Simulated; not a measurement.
# The hydrogen interstitial H_i (bond centre, by O) in NbPO5 (P4/n) at charge 0, part 2 of 2

Wanted: the geometry of H_i (bond centre, by O) at charge 0 in NbPO5 (P4/n), and the states that it brings. We take a cell of 84 host atoms with 1 H put in.

Plane-wave PAW DFT, LDA; relaxation and single points of a defect supercell.

So far: Starting point; Geometry, LDA.

## (2) Geometry, LDA (continued)

Level of this step: plane-wave PAW DFT, LDA; relaxation of all atoms of a defect supercell.

The steps of the relaxation:

| step | energy less that of the first step (eV) | largest force component (eV/Å) |
| --- | --- | --- |
| 1 | 0.0000 | 174.0609 |
| 2 | -32.2337 | 29.8046 |
| 3 | -40.3506 | 15.7212 |
| 4 | -44.6807 | 5.6707 |
| 5 | -45.9220 | 3.9095 |
| 6 | -46.8620 | 3.4103 |
| 7 | -47.4027 | 2.5789 |
| 8 | -47.8931 | 0.9824 |
| 9 | -48.0431 | 0.6415 |
| 10 | -48.1425 | 0.4966 |
| 11 | -48.1677 | 0.5956 |
| 12 | -48.1863 | 0.1750 |
| 13 | -48.1431 | 0.5090 |
| 14 | -48.2136 | 0.1223 |
| 15 | -48.1977 | 0.3037 |
| 16 | -48.2268 | 0.0629 |
| 17 | -48.2290 | 0.1893 |
| 18 | -48.2320 | 0.0609 |
| 19 | -48.2324 | 0.0726 |
| 20 | -48.2330 | 0.0159 |

Relaxation steps 13, 15 were tried and not accepted.

The atoms that moved most (Å, from the sites as typed, ahead of the random displacement, the mean shift of all atoms taken out):

| atom | dx | dy | dz | length |
| --- | --- | --- | --- | --- |
| H85 | -0.682 | 1.084 | -0.913 | 1.573 |
| Nb57 | 0.026 | -0.028 | 0.295 | 0.298 |
| O37 | -0.190 | 0.219 | 0.036 | 0.292 |
| O47 | 0.048 | -0.220 | -0.026 | 0.226 |
| O51 | 0.121 | 0.010 | -0.076 | 0.143 |
| O41 | 0.137 | -0.034 | 0.000 | 0.141 |
| O53 | -0.010 | -0.106 | 0.082 | 0.134 |
| Nb1 | 0.006 | -0.015 | 0.116 | 0.117 |

The largest force component ends at 0.0159 eV/Å, within the tolerance of 0.03 eV/Å. The energy fell by 48.23 eV, counted from the randomly displaced start.

Neighbours of H85 at the end:

| atom | distance (Å) |
| --- | --- |
| O37 | 0.995 |
| O47 | 1.910 |
| O79 | 2.348 |
| Nb57 | 2.421 |
| O51 | 2.432 |
| P34 | 2.503 |
| O83 | 2.571 |
| Nb29 | 2.578 |
| O55 | 2.589 |

## (3) Single point on the relaxed structure

The relaxed structure is kept and the sampling changed to a 2×2×2 shifted mesh. This run also reports how far each state near the gap is spread, and the spin density at the nuclei.

The sampling is now a 2×2×2 shifted mesh.

q0_M1.point/input.yaml reads:

```yaml
crystal:
  checkpoint: "../q0_M1.relax.run"
  host: checkpoint
basis:
  ecutwfc: 420
  xc_grid: 2
hamiltonian:
  xc: lda
kpoints:
  mp_grid: { grid: [2, 2, 2], shift: [0.5, 0.5, 0.5] }
magnetization:
  spin_polarized: true
  initial_magnetization: 1
  spin_locking: { lock_magnetization: hard }
scf:
  occupations: { method: fermi_dirac, width: 0.01 }
  max_iter: 100
output:
  forces: true
  eigenvalues: true
  charged_corrections:
    epsilon: [4.27, 4.27, 4.29]
    static_epsilon: [14.26, 14.26, 9.26]
    defect_position: [0.25, 0.75, 0.671384]
  eigenstates: { localisation: true }
  populations: true
  efg: {}
checkpoint:
  write: "../q0_M1.point.run"
  compress: false
  write_wavefunctions: false
  write_every: 100000
```

Command:

```console
dft run input.yaml --threads 4 --pin off --max-ram 6594MiB --backend cpu --events-out ev --progress --plain --runs-dir out
```

Numbers of over 12 decimals in the logs are rounded to 6 here.

What it wrote:

```text
[...]
crystal.checkpoint: the structure is that of <dir>, a `relax` run, at its step 20: its result, under lda at a charge of 0 e; 85 atoms read, 2 with a starting moment; this run starts in the magnetic order that was found there; [...]
Nb: output.efg is read without spin–orbit coupling, which moves field gradients at and beside such atoms by some per cent and up to a factor of two; PAW files take it under magnetization.noncollinear and magnetization.spin_orbit
[...]
Crystal: 85 atoms, lattice volume = 978.830 Å³
Basis set: ecut = 420 eV, 19123 PW (Γ), exchange–correlation on 128×128×160 points (8 copies of the dense FFT grid, shifted against one another)
Bands: 374, of which v1, the nominal top of the filled ones, is band 289 counted from 1 (288 counted from 0)
Symmetry: 1 space group operations
[...]
k-points: 4 of 8 (time reversal used)
[...]
Starting moments: Σ|m| = 1 μB on 2 of 85 sites
[...]
SCF iter   1: F=—  HF=-95444.155143 eV  |F-HF|=—  |Δ(HF+E_count)|=         —  Δρ=5.41e-2 (↑5.41e-2 ↓5.41e-2)  dr2=1.03e2  dr2_m=1.13e-1  M=1.000 μB ∫|m|=1.089 μB  β_m=0.30  ethr=3.10e-3  ⟨swp⟩=7.8  Hψ=12024  notcnv=0  defer=368
[...]
SCF iter  13: F=-95415.038422 eV  HF=-95415.038422 eV  |F-HF|=2.93e-8  |Δ(HF+E_count)|=   2.08e-8  Δρ=1.45e-6 (↑1.45e-6 ↓1.42e-6)  dr2=7.63e-8  dr2_m=3.70e-10  M=1.000 μB ∫|m|=1.126 μB  ethr=1.73e-11  ⟨swp⟩=15.0  Hψ=19381  notcnv=0
SCF 1 converged in 13 iterations: F = -95415.038422 eV  dr2 = 7.63e-8
[...]
SCF converged after 13 iterations
[...]
Magnetization: 1.0000 μB (289.0000 up, 288.0000 down)
Absolute magnetization: 1.1271 μB (∫|ρ↑−ρ↓|, with the PAW one-centre terms)
[...]
Per-site moments (μB) at R_I (Å): [(0.166430, 0.780117), (0.00258976, 0.731864), (0.00549472, 0.733888), [... 82 left out ...]
Free energy (F): -95415.038422 eV
[...]
Internal energy: -95415.037933 eV  (E = F + TS)
E sigma→0 (E₀):  -95415.038178 eV
Entropy (-TS):   -0.000488 eV (-0.006 meV/atom)
Fermi energy:    9.056011 (↑ 9.056012, ↓ 7.494858) eV
[...]
--- Forces (eV/Å), atoms counted from 1 ---
  atom   1  Nb    -0.09690872     0.00842267    -0.09338495
  atom   2  Nb    -0.01350557    -0.00166070     0.08629103
  [... 26 atoms left out ...]
  atom  29  Nb    -0.04996579    -0.08721277    -0.13330004
  [... 7 atoms left out ...]
  atom  37  O      0.07442296     0.05849402    -0.07250725
  [... 9 atoms left out ...]
  atom  47  O     -0.03862188     0.07761356    -0.00921276
  [... 9 atoms left out ...]
  atom  57  Nb    -0.14540480     0.03269702     0.12867845
  [... 7 atoms left out ...]
  atom  65  O      0.14299966    -0.03916438    -0.02064743
  [... 11 atoms left out ...]
  atom  77  O     -0.02177928     0.00174509     0.01021060
  [... 1 atom left out ...]
  atom  79  O      0.00814046    -0.01396372    -0.00137145
  [... 1 atom left out ...]
  atom  81  O      0.07885418     0.04052124     0.00332498
  [... 1 atom left out ...]
  atom  83  O     -0.04029779    -0.03275000    -0.01674867
  [... 1 atom left out ...]
  atom  85  H      0.01286983     0.00036135     0.01737229
  max |Σ_I F_I| component: 6.92e-5 eV/Å
--- PAW observables at the nuclei: V_zz in 10²¹ V/m², potentials from the cell's mean, atoms counted from 1 ---
  [... 56 lines on atoms farther from the defect left out ...]
  atom  29  Nb V_zz =    -2.411215   η = 0.7764   by run symmetry: allowed
            electrostatic potential = -6131.757826 V   contact ρ = 538593.739086 e/Å³   contact ρ_s (e/Å³): all electrons -0.172772, valence -0.104522
  [... 14 lines on atoms farther from the defect left out ...]
  atom  37  O  V_zz =    +9.315538   η = 0.7242   by run symmetry: allowed
[...]
atom  47  O  V_zz =    +9.048659   η = 0.2977   by run symmetry: allowed
[...]
atom  57  Nb V_zz =    +6.162272   η = 0.8954   by run symmetry: allowed
[...]
atom  65  O  V_zz =    -0.657992   η = 0.5940   by run symmetry: allowed
[...]
atom  77  O  V_zz =    +8.792867   η = 0.0156   by run symmetry: allowed
[...]
atom  79  O  V_zz =    +8.871343   η = 0.0495   by run symmetry: allowed
[...]
atom  81  O  V_zz =    +8.599135   η = 0.1357   by run symmetry: allowed
[...]
atom  83  O  V_zz =    +8.755373   η = 0.0260   by run symmetry: allowed
[...]
atom  85  H  V_zz =    +3.318007   η = 0.1019   by run symmetry: allowed
[...]
--- Band table (eV; the first three rows and the last of 8) ---
[...]
[... further k-points left out ...]
--- Löwdin populations: 85 sites ---
  site symbol       q [e]    m [muB]
     0     Nb     11.5219     0.3585
     1     Nb     11.4704     0.0062
  [... 26 atoms left out ...]
    28     Nb     11.4731     0.0964
  [... 7 atoms left out ...]
    36      O      6.6778     0.0024
  [... 9 atoms left out ...]
    46      O      6.7006    -0.0001
  [... 9 atoms left out ...]
    56     Nb     11.5049     0.3819
  [... 7 atoms left out ...]
    64      O      6.5019    -0.0299
  [... 11 atoms left out ...]
    76      O      6.6844     0.0170
  [... 1 atom left out ...]
    78      O      6.7001     0.0126
  [... 1 atom left out ...]
    80      O      6.6690    -0.0033
  [... 1 atom left out ...]
    82      O      6.6863    -0.0032
  [... 1 atom left out ...]
    84      H      0.6314     0.0054
  spilling = 0.010809 (of n_electrons = 577.000000)
```

Run time: 5.5 min. Hardware: 4 threads of Arm Neoverse V2, shared host; peak memory 4.6 GiB.

Under LDA at a 2×2×2 shifted mesh the largest force component on this structure is 0.15 eV/Å, so it isn't at rest in these settings.

States next to the filling edge at the first k-point, on the run's own zero (eigenstates.tsv). The participation number counts the atoms that a state is spread over, of 85; bands count from 0.

| spin | band | energy (eV) | occupation | participation | largest share on | share |
| --- | --- | --- | --- | --- | --- | --- |
| down | 282 | 5.576 | 1.00 | 51.3 | O21 | 0.04 |
| down | 283 | 5.628 | 1.00 | 50.9 | O21 | 0.03 |
| down | 284 | 5.662 | 1.00 | 40.8 | O22 | 0.04 |
| down | 285 | 5.671 | 1.00 | 52.5 | O16 | 0.04 |
| down | 286 | 5.720 | 1.00 | 37.0 | O83 | 0.05 |
| down | 287 | 5.794 | 1.00 | 34.1 | O20 | 0.05 |
| down | 288 | 9.228 | 0.00 | 14.3 | Nb1 | 0.15 |
| down | 289 | 9.242 | 0.00 | 14.3 | Nb1 | 0.17 |
| down | 290 | 9.335 | 0.00 | 14.0 | Nb29 | 0.19 |
| down | 291 | 9.355 | 0.00 | 10.2 | Nb30 | 0.24 |
| down | 292 | 9.409 | 0.00 | 15.1 | Nb32 | 0.19 |
| up | 283 | 5.623 | 1.00 | 49.5 | O22 | 0.03 |
| up | 284 | 5.660 | 1.00 | 41.0 | O22 | 0.04 |
| up | 285 | 5.668 | 1.00 | 52.1 | O16 | 0.04 |
| up | 286 | 5.721 | 1.00 | 36.8 | O83 | 0.05 |
| up | 287 | 5.793 | 1.00 | 34.3 | O20 | 0.05 |
| up | 288 | 8.992 | 1.00 | 7.0 | Nb57 | 0.27 |
| up | 289 | 9.123 | 0.00 | 7.4 | Nb1 | 0.25 |
| up | 290 | 9.278 | 0.00 | 9.9 | Nb29 | 0.22 |
| up | 291 | 9.339 | 0.00 | 6.8 | Nb30 | 0.31 |
| up | 292 | 9.371 | 0.00 | 8.1 | Nb32 | 0.29 |
| up | 293 | 9.412 | 0.00 | 23.1 | Nb60 | 0.11 |

Under LDA at the first k-point of a 2×2×2 shifted mesh, the highest filled state is spin up, spread over 7 of 85 atoms, and the lowest empty one, 0.13 eV above it, is spin up, spread over 7 of 85 atoms.

Valence electrons by atom (Löwdin), nearest atoms first, with the excess over far atoms of the same element, which can also hold differences between inequivalent host sites (the log counts sites from 0):

| atom | distance from the centre (Å) | electrons | excess |
| --- | --- | --- | --- |
| O37 | 0.96 | 6.678 | 0.046 |
| Nb57 | 1.12 | 11.505 | 0.030 |
| H85 | 1.58 | 0.631 | - |
| O77 | 2.25 | 6.684 | 0.053 |
| O81 | 2.25 | 6.669 | 0.038 |
| O83 | 2.26 | 6.686 | 0.055 |
| O79 | 2.26 | 6.700 | 0.069 |
| O65 | 3.04 | 6.502 | -0.130 |

The largest moments in the atoms' spheres: Nb57 0.19, Nb1 0.17, Nb29 0.04, O65 -0.02, O21 0.01, O23 0.01 μB.

Contact couplings A = (2/3) μ0 ge μB gN μN ρs / (2S h), for each element's most abundant magnetic isotope:

| atom | isotope | distance from the centre (Å) | contact spin density (e/Å³) | A (MHz) |
| --- | --- | --- | --- | --- |
| Nb57 | 93Nb | 1.12 | -0.677 | -110.0 |
| Nb1 | 93Nb | 4.93 | -0.651 | -105.8 |
| P61 | 31P | 3.75 | 0.121 | 32.5 |
| Nb29 | 93Nb | 3.14 | -0.173 | -28.1 |
| P62 | 31P | 3.76 | 0.0827 | 22.2 |
| P6 | 31P | 6.73 | 0.0449 | 12.0 |
| P5 | 31P | 6.74 | 0.0447 | 12.0 |
| H85 | 1H | 1.58 | 0.0145 | 9.6 |
| O65 | 17O | 3.04 | -0.0939 | 8.4 |
| Nb31 | 93Nb | 4.59 | -0.0289 | -4.7 |

## (4) A twin run

The first relaxation is repeated from undisplaced atoms, with a change in its input.

q0_M1.try1/input.yaml reads:

```yaml
crystal:
  lattice:
    - [6.39761135, 6.39761135, 0.0]
    - [-6.39761135, 6.39761135, 0.0]
    - [0.0, 0.0, 11.95752969]
  atoms:
    - { symbol: Nb, position: [0.25, 0.75, 0.07347999] }
    - { symbol: Nb, position: [0.75, 0.25, 0.07347999] }
[... 26 atom lines left out ...]
    - { symbol: Nb, position: [0.25, 0.75, 0.40681332] }
[... 7 atom lines left out ...]
    - { symbol: O, position: [0.25, 0.75, 0.59148281] }
[... 11 atom lines left out ...]
    - { symbol: O, position: [0.09120207, 0.60360248, 0.42669155] }
[... 1 atom line left out ...]
    - { symbol: O, position: [0.40879793, 0.89639752, 0.42669155] }
[... 3 atom lines left out ...]
    - { symbol: O, position: [0.10360248, 0.90879793, 0.42669155] }
[... 1 atom line left out ...]
    - { symbol: Nb, position: [0.25, 0.75, 0.74014666] }
[... 7 atom lines left out ...]
    - { symbol: O, position: [0.25, 0.75, 0.92481614] }
[... 11 atom lines left out ...]
    - { symbol: O, position: [0.09120207, 0.60360248, 0.76002488] }
[... 1 atom line left out ...]
    - { symbol: O, position: [0.40879793, 0.89639752, 0.76002488] }
[... 1 atom line left out ...]
    - { symbol: O, position: [0.39639752, 0.59120207, 0.76002488] }
[... 1 atom line left out ...]
    - { symbol: O, position: [0.10360248, 0.90879793, 0.76002488] }
[... 1 atom line left out ...]
    - { symbol: H, position: [0.25, 0.75, 0.671384] }
  host:
    repeats: [1, 1, 3]
    atoms:
      - { symbol: Nb, position: [0.25, 0.75, 0.22043997] }
      - { symbol: Nb, position: [0.75, 0.25, 0.22043997] }
      # ... 26 more atoms of the perfect host
basis:
  ecutwfc: 420
  xc_grid: 2
hamiltonian:
  xc: lda
kpoints:
  mp_grid: { grid: [1, 1, 1] }
magnetization:
  spin_polarized: true
  initial_magnetization: 1
  spin_locking: { lock_magnetization: hard }
scf:
  occupations: { method: fermi_dirac, width: 0.01 }
  max_iter: 100
output:
  forces: true
  charged_corrections:
    epsilon: [4.27, 4.27, 4.29]
    static_epsilon: [14.26, 14.26, 9.26]
    defect_position: [0.25, 0.75, 0.671384]
relax:
  f_tol: 0.03
  max_steps: 40
  escape_saddle: false
```

What it wrote:

```text
[...]
Crystal: 85 atoms, lattice volume = 978.830 Å³
Basis set: ecut = 420 eV, 19123 PW (Γ), exchange–correlation on 128×128×160 points (8 copies of the dense FFT grid, shifted against one another)
Bands: 374, of which v1, the nominal top of the filled ones, is band 289 counted from 1 (288 counted from 0)
Symmetry: 4 space group operations
[...]
k-points: 1
[...]
Starting moments: Σ|m| = 1 μB on 85 of 85 sites
[...]
SCF iter   1: F=—  HF=-95416.863151 eV  |F-HF|=—  |Δ(HF+E_count)|=         —  Δρ=5.54e-2 (↑5.54e-2 ↓5.50e-2)  dr2=1.10e2  dr2_m=2.08e-1  M=1.000 μB ∫|m|=1.060 μB  β_m=0.30  ethr=3.10e-3  ⟨swp⟩=6.0  Hψ=3230  notcnv=0  defer=48
[...]
spin=Collinear: Kerker preconditioning applied to the charge; magnetization (m = ρ↑ − ρ↓) channel mixes plain (no charge-response kernel on spin).
SCF iter   2: F=—  HF=-95396.251584 eV  |F-HF|=—  |Δ(HF+E_count)|=    2.06e1  Δρ=3.18e-2 (↑3.18e-2 ↓3.13e-2)  dr2=3.67e1  dr2_m=9.70e-2  M=1.000 μB ∫|m|=1.040 μB  β_m=0.46  ethr=3.10e-3  ⟨swp⟩=3.0  Hψ=1272  notcnv=0  defer=160
[...]
SCF iter  14: F=-95385.443216 eV  HF=-95385.443231 eV  |F-HF|=1.55e-5  |Δ(HF+E_count)|=   8.14e-6  Δρ=1.20e-5 (↑1.20e-5 ↓1.20e-5)  dr2=1.84e-5  dr2_m=7.84e-9  M=1.000 μB ∫|m|=1.057 μB  ethr=3.90e-9  ⟨swp⟩=4.0  Hψ=1890  notcnv=0
SCF 1 converged in 14 iterations: F = -95385.443216 eV  dr2 = 1.84e-5
[...]
relax step   1: F+E_penalty+E_count = -95385.44321567 eV  Δ(F+E_penalty+E_count) = +0.000e0 eV  max|allowed force component| = 1.200e2 eV/Å  Δτ_max = 0.0000 Å  (14 SCF iters, dr2 threshold 2.25e-5 eV, accepted)
[...]
relax step   2: F+E_penalty+E_count = -95405.38105306 eV  Δ(F+E_penalty+E_count) = -1.994e1 eV  max|allowed force component| = 2.381e1 eV/Å  Δτ_max = 0.1906 Å  (11 SCF iters, dr2 threshold 1.00e-4 eV, accepted)
[...]
relax step   5: F+E_penalty+E_count = -95410.97895197 eV  Δ(F+E_penalty+E_count) = -2.750e-1 eV  max|allowed force component| = 3.707e0 eV/Å  Δτ_max = 0.1950 Å  (8 SCF iters, dr2 threshold 1.00e-4 eV, accepted)
[...]
relax step  10: F+E_penalty+E_count = -95411.42992307 eV  Δ(F+E_penalty+E_count) = -9.055e-4 eV  max|allowed force component| = 8.255e-2 eV/Å  Δτ_max = 0.0230 Å  (13 SCF iters, accepted)
[...]
relax step  11: F+E_penalty+E_count = -95411.43055393 eV  Δ(F+E_penalty+E_count) = -6.309e-4 eV  max|allowed force component| = 2.644e-2 eV/Å  Δτ_max = 0.0070 Å  (12 SCF iters, accepted)
NSCF: frozen V_eff on 1 k-points
[...]
SCF converged after 12 iterations
[...]
Magnetization: 1.0000 μB (289.0000 up, 288.0000 down)
Absolute magnetization: 1.0854 μB (∫|ρ↑−ρ↓|, with the PAW one-centre terms)
[...]
Per-site moments (μB) at R_I (Å): [(0.169237, 0.764850), (0.000712713, 0.734373), (0.00261848, 0.731092), [... 82 left out ...]
Free energy (F): -95411.430554 eV
[...]
Internal energy: -95411.416691 eV  (E = F + TS)
E sigma→0 (E₀):  -95411.423622 eV
Entropy (-TS):   -0.013863 eV (-0.163 meV/atom)
Fermi energy:    8.803408 (↑ 8.803408, ↓ 7.426930) eV
[...]
--- Forces (eV/Å), atoms counted from 1 ---
  atom   1  Nb     0.00000000    -0.00000000    -0.00648110
  atom   2  Nb     0.00000000    -0.00000000    -0.00888617
  [... 26 atoms left out ...]
  atom  29  Nb    -0.00000000     0.00000000    -0.02097777
  [... 7 atoms left out ...]
  atom  37  O     -0.00000000     0.00000000     0.00939768
  [... 13 atoms left out ...]
  atom  51  O     -0.00006747     0.00254300     0.00339224
  [... 5 atoms left out ...]
  atom  57  Nb     0.00000000    -0.00000000     0.00646778
  [... 7 atoms left out ...]
  atom  65  O     -0.00000000     0.00000000     0.00184695
  [... 11 atoms left out ...]
  atom  77  O      0.00114210     0.00374129    -0.00369676
  [... 1 atom left out ...]
  atom  79  O     -0.00114210    -0.00374129    -0.00369676
  [... 1 atom left out ...]
  atom  81  O     -0.00374129     0.00114210    -0.00369676
  [... 1 atom left out ...]
  atom  83  O      0.00374129    -0.00114210    -0.00369676
  [... 1 atom left out ...]
  atom  85  H     -0.00000000     0.00000000    -0.00192203
  max |Σ_I F_I| component: 3.06e-5 eV/Å
--- Band table (eV) ---
[...]
--- Relaxed structure (11 steps of the walk, 11 accepted, 0 SCFs on fresh bases) ---
  F+E_penalty+E_count = -95411.43055393 eV   max|allowed force component| = 2.644e-2 eV/Å
  atoms:
    - { symbol: Nb, position: [0.25, 0.75, 0.103625] }
    - { symbol: Nb, position: [0.75, 0.25, 0.072161] }
    [... 26 atoms left out ...]
    - { symbol: Nb, position: [0.25, 0.75, 0.413183] }
    [... 7 atoms left out ...]
    - { symbol: O, position: [0.25, 0.75, 0.566848] }
    [... 13 atoms left out ...]
    - { symbol: O, position: [0.415304, 0.895246, 0.419824] }
    [... 5 atoms left out ...]
    - { symbol: Nb, position: [0.25, 0.75, 0.797215] }
    [... 7 atoms left out ...]
    - { symbol: O, position: [0.25, 0.75, 0.941825] }
    [... 11 atoms left out ...]
    - { symbol: O, position: [0.085736, 0.612123, 0.764771] }
    [... 1 atom left out ...]
    - { symbol: O, position: [0.414264, 0.887877, 0.764771] }
    [... 1 atom left out ...]
    - { symbol: O, position: [0.387877, 0.585736, 0.764771] }
    [... 1 atom left out ...]
    - { symbol: O, position: [0.112123, 0.914264, 0.764771] }
    [... 1 atom left out ...]
    - { symbol: H, position: [0.25, 0.75, 0.643579] }
```

Run time: 3.4 min. Hardware: 4 threads; peak memory 2.1 GiB; 13 min of CPU time.

The change under test: symmetric start. Keys that steer the run, such as step limits, occupations and the start, can differ too, as the input shows.

Relaxation path:

| step | energy less that of the first step (eV) | largest force component (eV/Å) |
| --- | --- | --- |
| 1 | 0.0000 | 119.9987 |
| 2 | -19.9378 | 23.8136 |
| 3 | -23.0239 | 12.7153 |
| 4 | -25.2607 | 2.3172 |
| 5 | -25.5357 | 3.7073 |
| 6 | -25.7890 | 1.9833 |
| 7 | -25.8733 | 1.6616 |
| 8 | -25.9713 | 0.3048 |
| 9 | -25.9858 | 0.0967 |
| 10 | -25.9867 | 0.0825 |
| 11 | -25.9873 | 0.0264 |

Forces are held to the 4 operations that the run works with; a distortion that breaks them can't arise in this run.

The atoms that moved most (Å):

| atom | dx | dy | dz | length |
| --- | --- | --- | --- | --- |
| Nb57 | 0.000 | 0.000 | 0.682 | 0.682 |
| Nb1 | 0.000 | 0.000 | 0.360 | 0.360 |
| H85 | 0.000 | 0.000 | -0.332 | 0.332 |
| O37 | 0.000 | 0.000 | -0.295 | 0.295 |
| O65 | 0.000 | 0.000 | 0.203 | 0.203 |
| O18 | 0.001 | 0.109 | -0.002 | 0.109 |
| O20 | -0.001 | -0.109 | -0.002 | 0.109 |
| O15 | -0.109 | 0.001 | -0.002 | 0.109 |

With the change (symmetric start) the relaxation ends 2.742 eV above the first.

From the caveats of place-levels on the LDA run of this state at a 2×2×2 shifted mesh, each cut to its opening words:

- charge 0 (1 μB): it set out from the moments of a save, which an earlier run chose

The relaxation ends 306 meV an atom lower, with a largest force component of 0.026 eV/Å.

## (5) Summary of results

| Item | Value |
| --- | --- |
| charge | 0 |
| total moment | 1.00 μB, locked in the input |
| energy gained in the first finished relaxation of this state as set up | 48.23 eV, from the start as set up |
| largest displacement from the places given at the start | 1.57 Å |
| neighbours of H85 | O 1.00, O 1.91, O 2.35, Nb 2.42, O 2.43, P 2.50 Å |
| highest filled state at the first k-point | spin up, spread over 7 of 85 atoms |
| lowest empty state at the first k-point | 0.13 eV above it, spin up, spread over 7 of 85 atoms |
| largest contact hyperfine coupling | -110 MHz (93Nb, Nb57) |

At charge 0 the cell relaxes by 48.23 eV from its start (a figure that depends in part on that start) in its first finished relaxation; after the last one (LDA) atoms stand up to 1.57 Å from the places given at the start; at the first k-point the highest filled state is spread over 7 of 85 atoms and the lowest empty one lies 0.13 eV above it. place-levels (LDA) holds charge 0 at 1 μB, and puts (+1/0) at 2.97 eV and (0/−1) at 3.37 eV (with band filling) above the valence top, with a gap of 3.34 eV. The energy fell by 48.233 eV from the randomly displaced start; against the sites as typed, H85 ends farthest off, by 1.57 Å, once the mean shift is taken out. H85 ends 1.58 Å from where it was put, so the defect's name tells the start alone. With the change (symmetric start) the relaxation ends 2.742 eV above the first. What this leaves open: LDA makes the gap too small and tends to spread out bound carriers; force components of up to 0.15 eV/Å remain in a run at the final settings.

[Logs are printed without paths, hosts, clocks, repeated set-up lines and the standing remarks that a program may print on its own settings, such as how far it seeks lower states.]

[Hosts, paths, dates, database ids (printed as entryN), source tags and the programs' standing remarks are cut or masked in the printed files.]

[A defect's name tells the site on which it was built; relaxed atoms can leave that site.]

[For some hosts the program warned that the k-mesh of the response run may be too coarse for force constants and the static dielectric constant; such warnings are not shown here.]
